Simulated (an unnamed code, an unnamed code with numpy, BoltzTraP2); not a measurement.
# Carriers in NaCl, part 2 of 3

How do electrons and holes move in NaCl? Find the band edges, their curvature and the transport coefficients against doping.

unnamed code; DFT PBE, scalar-relativistic, plane waves, PAW.

So far, gap on the ground-state mesh (eV): step 2 (a first look on a coarse mesh) 5.15; step 5 (k-mesh 8×8×8, smearing width 0.01 eV, other band count) 5.15.

The database entry behind the starting cell differs from later determinations by our own check (an axis about 0.4 % short against later determinations), so it need not match the best structure at ambient conditions.

### Step 6. Transport from the interpolated bands

Boltzmann transport with one relaxation time: doping only moves the chemical potential, and τ drops out of the Seebeck and Hall coefficients.

This step: DFT PBE, scalar-relativistic, plane waves, PAW (unnamed code with numpy post-processing).

This step gave:

| Item | Value |
| --- | --- |
| hole density-of-states mass at 300 K | 7.45 m_e, all valleys |
| electron density-of-states mass at 300 K | 0.405 m_e, all valleys; rough where light |
| gap used | 5.149 eV |

Rigid bands, constant relaxation time; rows that the mesh does not resolve are left out; x, y and z agree. Transport, by row, the first 40 of 48 rows:

```
T (K)  doping (cm^-3, + holes)  mu - E_VBM (eV)  S x (uV/K)  sigma/tau x (1/(Ω m s))  kappa_e/tau x (W/(m K s))  S² sigma/tau x (W/(m K² s))  R_H, B along z (cm³/C)  Lorenz number (1e-8 V²/K²)  conductivity mass (m_e)  minority/majority carriers  mean S with tau ~ 1/DOS (uV/K)
  300                 -1.00e21            5.927       -13.4                  5.15e19                    3.76e14                       9.26e9                -0.00623                        2.43                    0.547                   1.40e-100                            -4.8
  300                 -3.00e20            5.527       -28.5                  1.81e19                    1.31e14                      1.47e10                 -0.0208                        2.41                    0.466                    2.40e-93                           -14.6
  300                 -1.00e20            5.335       -56.6                  6.51e18                    4.51e13                      2.08e10                 -0.0624                        2.31                    0.433                    1.20e-89                             -35
  300                 -3.00e19            5.228      -112.7                  2.03e18                    1.29e13                      2.57e10                  -0.209                        2.11                    0.417                    2.50e-87                           -80.7
  300                 -1.00e19            5.174      -187.7                  6.86e17                    4.02e12                      2.42e10                  -0.625                        1.95                    0.411                    6.20e-86                          -148.5
  300                 -3.00e18            5.133      -283.6                  2.07e17                    1.16e12                      1.66e10                   -2.08                        1.88                    0.409                    9.90e-85                          -239.8
  300                 -1.00e18            5.102      -375.9                  6.90e16                    3.84e11                       9.75e9                   -6.25                        1.85                    0.408                    9.90e-84                          -330.4
  300                 -1.00e17            5.041      -573.3                  6.90e15                    3.82e10                       2.27e9                   -62.5                        1.84                    0.408                    1.00e-81                            -527
  300                  1.00e17           0.2207         953                  9.07e14                     5.10e9                       8.24e8                    71.4                        1.87                     3.11                    1.00e-81                           902.9
  300                  1.00e18           0.1612       754.6                  9.07e15                    5.10e10                       5.17e9                    7.14                        1.87                     3.11                    1.00e-83                           704.5
  300                  3.00e18           0.1327       659.9                  2.72e16                    1.53e11                      1.19e10                    2.38                        1.87                     3.11                    1.20e-84                           609.9
  300                  1.00e19           0.1015       556.3                  9.07e16                    5.10e11                      2.81e10                   0.714                        1.87                     3.11                    1.00e-85                           506.3
  300                  3.00e19           0.0728       461.9                  2.72e17                    1.53e12                      5.81e10                   0.238                        1.88                     3.11                    1.10e-86                           412.1
  300                  1.00e20           0.0404       359.3                  9.06e17                    5.14e12                      1.17e11                  0.0712                        1.89                     3.11                    9.80e-88                           309.9
  300                  3.00e20           0.0087       267.7                  2.71e18                    1.56e13                      1.94e11                  0.0236                        1.92                     3.12                    9.60e-89                           219.6
  300                  1.00e21          -0.0338       174.3                  8.93e18                    5.42e13                      2.71e11                 0.00696                        2.02                     3.16                    5.60e-90                           129.4
  600                 -1.00e21            5.923       -26.9                  5.13e19                    7.40e14                      3.71e10                -0.00623                         2.4                    0.549                    2.80e-50                             -10
  600                 -3.00e20            5.521       -55.9                  1.80e19                    2.49e14                      5.63e10                 -0.0208                         2.3                    0.469                    2.20e-46                           -31.1
  600                 -1.00e20            5.324      -105.4                  6.42e18                    8.18e13                      7.14e10                 -0.0625                        2.12                    0.439                    3.00e-44                             -71
  600                 -3.00e19            5.202      -185.2                  1.98e18                    2.33e13                      6.80e10                  -0.209                        1.96                    0.426                    1.10e-42                            -143
  600                 -1.00e19            5.127      -271.6                  6.68e17                    7.56e12                      4.93e10                  -0.626                        1.89                    0.422                    1.40e-41                          -226.1
  600                 -3.00e18            5.058      -372.3                  2.01e17                    2.24e12                      2.79e10                   -2.09                        1.86                     0.42                    1.70e-40                          -325.2
  600                 -1.00e18            4.999      -466.1                  6.71e16                    7.44e11                      1.46e10                   -6.26                        1.85                     0.42                    1.60e-39                          -418.6
  600                 -1.00e17            4.879      -664.1                  6.71e15                    7.43e10                       2.96e9                   -62.6                        1.84                     0.42                    1.60e-37                          -616.4
  600                  1.00e17           0.4993        1050                  8.53e14                     9.39e9                       9.40e8                    67.1                        1.84                      3.3                    1.60e-37                           990.4
  600                  1.00e18           0.3803       851.5                  8.53e15                    9.39e10                       6.18e9                    6.71                        1.84                      3.3                    1.60e-39                             792
  600                  3.00e18           0.3235       756.8                  2.56e16                    2.82e11                      1.47e10                    2.24                        1.84                      3.3                    1.80e-40                           697.3
  600                  1.00e19           0.2611       653.1                  8.53e16                    9.39e11                      3.64e10                   0.671                        1.84                      3.3                    1.60e-41                           593.6
  600                  3.00e19           0.2041       558.5                  2.56e17                    2.82e12                      7.98e10                   0.224                        1.84                     3.31                    1.80e-42                           499.1
  600                  1.00e20           0.1411       455.2                  8.52e17                    9.40e12                      1.76e11                   0.067                        1.84                     3.31                    1.60e-43                           395.9
  600                  3.00e20           0.0822       361.8                  2.55e18                    2.82e13                      3.34e11                  0.0223                        1.85                     3.32                    1.70e-44                           302.7
  600                  1.00e21           0.0126       262.2                  8.42e18                    9.44e13                      5.79e11                 0.00661                        1.87                     3.35                    1.30e-45                             204
  900                 -1.00e21            5.917       -40.2                  5.10e19                    1.08e15                      8.23e10                -0.00624                        2.35                    0.553                    2.30e-33                           -15.5
  900                 -3.00e20             5.51       -81.7                  1.78e19                    3.51e14                      1.19e11                 -0.0209                        2.19                    0.475                    1.50e-30                           -48.2
  900                 -1.00e20            5.303      -144.6                  6.30e18                    1.14e14                      1.32e11                 -0.0626                        2.01                    0.447                    6.30e-29                            -103
  900                 -3.00e19             5.16      -233.6                  1.94e18                    3.31e13                      1.06e11                  -0.209                         1.9                    0.436                    1.30e-27                          -186.9
  900                 -1.00e19             5.06      -323.6                  6.51e17                    1.09e13                      6.82e10                  -0.626                        1.86                    0.433                    1.40e-26                          -274.9
  900                 -3.00e18            4.961      -425.6                  1.96e17                    3.25e12                      3.55e10                   -2.09                        1.84                    0.432                    1.70e-25                          -376.2
  900                 -1.00e18            4.874      -519.8                  6.54e16                    1.08e12                      1.77e10                   -6.26                        1.84                    0.431                    1.60e-24                          -470.1
  900                 -1.00e17            4.695        -718                  6.54e15                    1.08e11                       3.37e9                   -62.6                        1.83                    0.431                    1.60e-22                          -668.2
```

Mean of the diagonal. The Seebeck coefficient by p-type doping:

| p-type doping (cm^-3) | 300 K (μV/K) | 600 K (μV/K) | 900 K (μV/K) |
| --- | --- | --- | --- |
| 1.0e17 | 953 | 1050 | 1104 |
| 1.0e18 | 755 | 852 | 905 |
| 3.0e18 | 660 | 757 | 810 |
| 1.0e19 | 556 | 653 | 707 |
| 3.0e19 | 462 | 558 | 612 |
| 1.0e20 | 359 | 455 | 509 |
| 3.0e20 | 268 | 362 | 414 |
| 1.0e21 | 174 | 262 | 313 |

Table of density of states by energy, zero at the valence-band maximum; read off at these points:

energy (eV), density of states (states/eV/cell) and a bar:
```
   -1.500       6.22 ############################
   -1.250       1.07 #####
   -1.000       2.06 #########
   -0.750       2.76 ############
   -0.500       5.86 ##########################
   -0.300       6.68 ##############################
   -0.250       5.45 ########################
    0.000       0.40 ##
    0.250       0.00 
    0.500       0.00 
    0.750       0.00 
    1.000       0.00 
    1.250       0.00 
    1.500       0.00 
    1.750       0.00 
    2.000       0.00 
    2.250       0.00 
    2.500       0.00 
    2.750       0.00 
    3.000       0.00 
    3.250       0.00 
    3.500       0.00 
    3.750       0.00 
    4.000       0.00 
    4.250       0.00 
    4.500       0.00 
    4.750       0.00 
    5.000       0.00 
    5.250       0.02 
    5.500       0.05 
    5.750       0.08 
    6.000       0.11 #
    6.250       0.14 #
    6.500       0.17 #
```

Settings: bands on 20×20×20 points, 1607 star functions (5 a point), sums on 120×120×120; no shift of the gap.

The thermal density-of-states mass of electrons, 0.41 mₑ, agrees with 0.40 mₑ from the curvature and the valley count.

### Step 7. BoltzTraP2

A public code on the same bands checks the own sums.

This step: DFT PBE, scalar-relativistic, plane waves, PAW; rigid bands, constant relaxation time (BoltzTraP2 26.3.1).

Started as:

```bash
btp2 -vv -n 4 interpolate -m 10 -e -0.16 -E 0.16 boltztrap.boltztrap
btp2 -vv -n 4 integrate interpolation.bt2 300:801:250
```

Numbers of over 12 decimals in the logs are rounded to 6 here.

Log:

```text
[... loader messages cut ...]
INFO    │ successfully loaded a VASP calculation
INFO    │ Fermi energy: 0.138210
INFO    │ Number of independent second-order linear response tensors: 1
INFO    │ Nvalence (before BANDANA) = 16.0
INFO    │ BANDANA output
INFO    │ 5 -0.028171 0.043600 True
INFO    │ 6 -0.00303091 0.043600 True
INFO    │ 7 0.015488 0.043600 True
INFO    │ 8 0.232818 0.376444 True
INFO    │ Nvalence (after BANDANA chops off low and high lying bands) = 6.0
INFO    │ there are 256 irreducible k points in the input
INFO    │ 2560 irreducible k points have been requested
INFO    │ 48 unique rotations
INFO    │ 122880 total k points in the sphere
INFO    │ 2934 irreducible k points have been generated
INFO    │ the interpolation took 1.03 s
INFO    │ about to save the results to <dir>
INFO    │ saving the results took 0.133 s
INFO    │ successfully loaded a BT2 calculation
INFO    │ Fermi energy: 0.138210
INFO    │ sucessfully loaded interpolation.bt2
INFO    │ rebuilding the bands took 1.16 s
INFO    │ computing the DOS took 0.695 s
INFO    │ smoothing the DOS took 0.000628 s
INFO    │ Temperatures: [300. 550. 800.]
INFO    │ Fermi level from DFT: 0.138210
INFO    │ Refined Fermi level: 0.138306
INFO    │ Intrinsic chemical potential for each T: [0.13830638 0.13830638 0.13830638]
INFO    │ Chemical potentials: [-4.63175481e-03 -4.15687728e-03 -3.68199976e-03 -3.20712223e-03
INFO    │  ...
INFO    │ computing the FD moments took 0.219 s
INFO    │ trace output file: interpolation.trace
INFO    │ conductivity/seebeck output file: interpolation.condtens
INFO    │ Hall coefficient output file: interpolation.halltens
INFO    │ JSON output file: interpolation.btj
```

Run time: 6.6 s. Hardware: 4 threads of Arm Neoverse V2, shared host; peak memory 0.64 GiB; 8.1 s of CPU time.

[end of part 2 of 3]

[Launcher and loader lines and one remark on files are left out of these logs.]

[Logs are printed without paths, hosts, clocks, repeated set-up lines and the standing remarks that a program may print on its own settings, such as how far it seeks lower states.]

[Hosts, paths, dates, database ids (printed as entryN), source tags and the programs' standing remarks are cut or masked in the printed files.]
